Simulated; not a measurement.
# EuAl4: Hubbard U from linear response, part 2 of 2

Aim: a Hubbard U for Eu in EuAl4 from linear response.

functionals named at each step; plane waves, collinear spin, no spin–orbit coupling.

So far. Step 4 (PBE, one cell): U on Eu is 6.24 eV. All images of the site are shifted together here, so the value is not converged.

## (5) PBE, q-mesh 2×2×2

Level of this step: PBE with U on Eu f by linear response.

A mesh of wavevectors stands for a supercell in which the shifted site is farther from its images.

Contents of input.yaml:

```yaml
crystal:
  lattice:
    - [-4.3358721, 4.3358721, 11.19192152]
    - [0.0, 0.0, 11.19192152]
    - [0.0, 4.3358721, 0.0]
  atoms:
    - { symbol: Eu, position: [0.0, 0.0, 0.0], spin: 7.6 }
    - { symbol: Eu, position: [0.5, 0.0, 0.0], spin: -7.6 }
    - { symbol: Al, position: [0.0, 0.25, 0.5] }
    - { symbol: Al, position: [0.5, 0.25, 0.5] }
    - { symbol: Al, position: [0.5, 0.75, 0.5] }
    - { symbol: Al, position: [0.0, 0.75, 0.5] }
    - { symbol: Al, position: [0.0, 0.61421814, 0.0] }
    - { symbol: Al, position: [0.5, 0.61421814, 0.0] }
    - { symbol: Al, position: [0.0, 0.38578186, 0.0] }
    - { symbol: Al, position: [0.5, 0.38578186, 0.0] }
magnetization:
  spin_polarized: true
kpoints:
  mp_grid: { grid: [10, 10, 10] }
hamiltonian:
  xc: pbe
  hubbard:
    sites: [{ species: Eu, l: f, u_eff: linear-response }]
    lr: { qmesh: [2, 2, 2] }
scf:
  occupations: { method: fermi_dirac, width: 0.1 }
output:
  eigenvalues: true
```

Launch:

```
$ dft run input.yaml --threads 2 --pin off --max-ram 5120MiB --backend cpu --events-out ev --progress --plain --runs-dir out
```

Numbers of over 12 decimals in the logs are rounded to 6 here.

Output:

```text
Eu: projections on atomic orbitals take those of the free atom [Kr 4d10] 4f7 5s2 5p6 5d0 6s2, of charge +0.00 (hamiltonian.pseudopotentials.projection_atoms); the dataset's partial waves leave at most 1.0e-3 of an orbital's norm unspanned inside its sphere
Al: projections on atomic orbitals take those of the free atom [Ne] 3s2 3p1, of charge +0.00 (hamiltonian.pseudopotentials.projection_atoms); the dataset's partial waves leave at most 3.3e-8 of an orbital's norm unspanned inside its sphere
Engine: dft, aarch64-unknown-linux-gnu
Pseudopotentials: kind: paw
Pseudopotential: Eu, paw, valence charge 17, recommended cutoff 420 eV (normal), Eu.paw
Pseudopotential: Al, paw, valence charge 3, recommended cutoff 420 eV (normal), Al.paw
Functional definition: PBE
  parameter kappa = 0.804
  parameter beta = 0.066725
  exchange = pbe_x(kappa = kappa, mu = beta*pi^2/3)
  correlation = pbe_c(beta = beta)
davidson cushion auto → off  (block headroom 18 ≥ Hubbard manifold empty extent 8; pin scf.eigensolver.cushion to override)
LR-U cycle 1: input U_eff = [0.000, 0.000] eV
Crystal: 10 atoms, lattice volume = 210.406 Å³
Basis set: ecut = 420 eV, 4133 PW (Γ)
Bands: 47, of which v1, the nominal top of the filled ones, is band 29 counted from 1 (28 counted from 0)
Symmetry: 16 space group operations
Space group: P4/mmm (ITA 123), of the structure as read, at distance tolerance 5.9e-5 Å
Magnetic group: BNS 123.350 (UNI 1010), of the structure as read, at distance tolerance 5.9e-5 Å
k-points: 126 of 1000
Non-local potential: Eu, projectors of the file, l = 0: 3, l = 1: 2, l = 2: 2, l = 3: 3
Non-local potential: Al, projectors of the file, l = 0: 2, l = 1: 2, l = 2: 1
[...]
SCF iter  16: F=—  HF=-21835.943117 eV  |F-HF|=—  |Δ(HF+E_count)|=   4.65e-6  Δρ=8.41e-6 (↑8.41e-6 ↓8.41e-6)  dr2=3.20e-7  dr2_m=6.69e-8  M=0.000 μB ∫|m|=14.160 μB  β_m=0.77  ethr=2.33e-8  ⟨swp⟩=5.1  Hψ=15406  notcnv=0  defer=2
SCF iter  17: F=—  HF=-21835.943117 eV  |F-HF|=—  |Δ(HF+E_count)|=   1.08e-7  Δρ=6.95e-6 (↑6.95e-6 ↓6.95e-6)  dr2=1.74e-7  dr2_m=4.93e-8  M=0.000 μB ∫|m|=14.160 μB  β_m=0.89  ethr=5.52e-10  ⟨swp⟩=4.7  Hψ=14745  notcnv=0  defer=3
SCF iter  18: F=—  HF=-21835.943117 eV  |F-HF|=—  |Δ(HF+E_count)|=   2.82e-8  Δρ=2.45e-6 (↑2.45e-6 ↓2.45e-6)  dr2=2.18e-8  dr2_m=6.35e-9  M=0.000 μB ∫|m|=14.160 μB  β_m=0.94  ethr=3.00e-10  ⟨swp⟩=3.2  Hψ=10757  notcnv=0  defer=5
SCF iter  19: F=—  HF=-21835.943117 eV  |F-HF|=—  |Δ(HF+E_count)|=  4.37e-10  Δρ=1.29e-7 (↑1.29e-7 ↓1.29e-7)  dr2=1.32e-10  dr2_m=4.54e-12  M=0.000 μB ∫|m|=14.160 μB  β_m=0.97  ethr=3.75e-11  ⟨swp⟩=4.0  Hψ=11206  notcnv=0  defer=5
SCF iter  20: F=—  HF=-21835.943117 eV  |F-HF|=—  |Δ(HF+E_count)|=  7.60e-10  Δρ=1.43e-7 (↑1.43e-7 ↓1.43e-7)  dr2=9.94e-11  dr2_m=1.93e-11  M=0.000 μB ∫|m|=14.160 μB  β_m=0.97  ethr=1.26e-12 (applied; sched 1.00e-12)  ⟨swp⟩=5.2  Hψ=19328  notcnv=0
SCF iter  21: F=-21835.943117 eV  HF=-21835.943117 eV  |F-HF|=1.09e-11  |Δ(HF+E_count)|=  1.09e-11  Δρ=4.09e-8 (↑4.09e-8 ↓4.09e-8)  dr2=5.82e-12  dr2_m=2.16e-12  M=0.000 μB ∫|m|=14.160 μB  ethr=1.00e-12  ⟨swp⟩=2.3  Hψ=9933  notcnv=0
SCF 1 converged in 21 iterations: F = -21835.943117 eV  dr2 = 5.82e-12
[...]
LR-U reference ψ shed before the perturbed-orbit SCFs — 0.73 GiB of wavefunction and exchange-operator storage released
NSCF: frozen V_eff on 126 k-points
NSCF: frozen V_eff on 432 k-points
[...]
DFPT response loops at q = (0, -0.5, 0) (fractional): preconditioner auto → Kerker (q_TF=auto, 2.201 Å⁻¹) (partly filled bands, converged f_vac=0.000); β = 1.00, the filter's whole step (`scf.mixing.beta` (0.30) is not read by the response loops under this deck's `scf.mixing.preconditioner`; to damp them name `kerker` or `kerker_dos`, under which they read `scf.mixing.beta`, and type it under 1.00, their step now; both keys bind the ground state too); Broyden in place of MSR1
```

It took 21 min on 2 threads of Arm Neoverse V1, shared host; peak memory 4.9 GiB.

The run was stopped unfinished when the time set aside for it ran out, so what it printed is not taken as a result.

## (6) PBE, q-mesh 2×2×2

This input is changed on purpose, to see how the response run answers a poor choice.

Edit input.yaml of step 5 so:

```diff
@@ -19,3 +19,3 @@
 kpoints:
-  mp_grid: { grid: [10, 10, 10] }
+  mp_grid: { grid: [14, 14, 14] }
 hamiltonian:
@@ -25,4 +25,6 @@
     lr: { qmesh: [2, 2, 2] }
+    lr_supercell: 2
 scf:
   occupations: { method: fermi_dirac, width: 0.1 }
+  max_iter: 100
 output:
```

Output:

```text
Error: hamiltonian.hubbard.lr.qmesh with hamiltonian.hubbard.lr_supercell — the two are ways to one end, a shift with its images far off; keep one of them
```

It took 0.02 s on 2 threads; peak memory 0.031 GiB.

The input was rejected at the start.

The program's message: “Error: hamiltonian.hubbard.lr.qmesh with hamiltonian.hubbard.lr_supercell — the two are ways to one end, a shift with its images far off; keep one of them”

The fault put into the input: a supercell beside a q mesh.

## (7) All values together

3 further runs (PBE, shifted q-mesh 2×2×2, PBE, one cell, self-consistent and PBE, q-mesh 2×2×2, ortho-atomic projectors) did not converge, ran out of time or were refused, and are not shown.

| run | k-mesh | state of the response | U(Eu) (eV) | largest moment at that U (μB) | CPU time |
| --- | --- | --- | --- | --- | --- |
| PBE | 13×13×13 | - | 0 | 6.76 | 4.7 min |
| PBE, one cell | 9×9×9 | chosen order | 6.24 | 6.94 | 8.9 min |

## (8) Outcome

| Item | Value |
| --- | --- |
| U(Eu) | 6.24 eV |

In words: Linear response puts U for Eu in EuAl4 at 6.2 eV (PBE, one cell); no second recipe is at hand, so this account does not test its convergence. On one cell a shifted site acts on its own images, and only a mesh of wavevectors or a supercell can show how far that value is converged. The magnetic states on which the responses were measured: chosen order; 2 starts finished among the 2 run to choose the order.

[Logs and program files are shortened in this print: banners, set-up blocks, solver, clock and traceback lines can be left out without a mark of their own.]

[Logs are printed without paths, hosts, clocks, repeated set-up lines and the standing remarks that a program may print on its own settings, such as how far it seeks lower states.]

[Hosts, paths, dates, database ids (printed as entryN), source tags and the programs' standing remarks are cut or masked in the printed files.]

[Where a cell is said to come from a database of computed structures, the database is the Materials Project.]
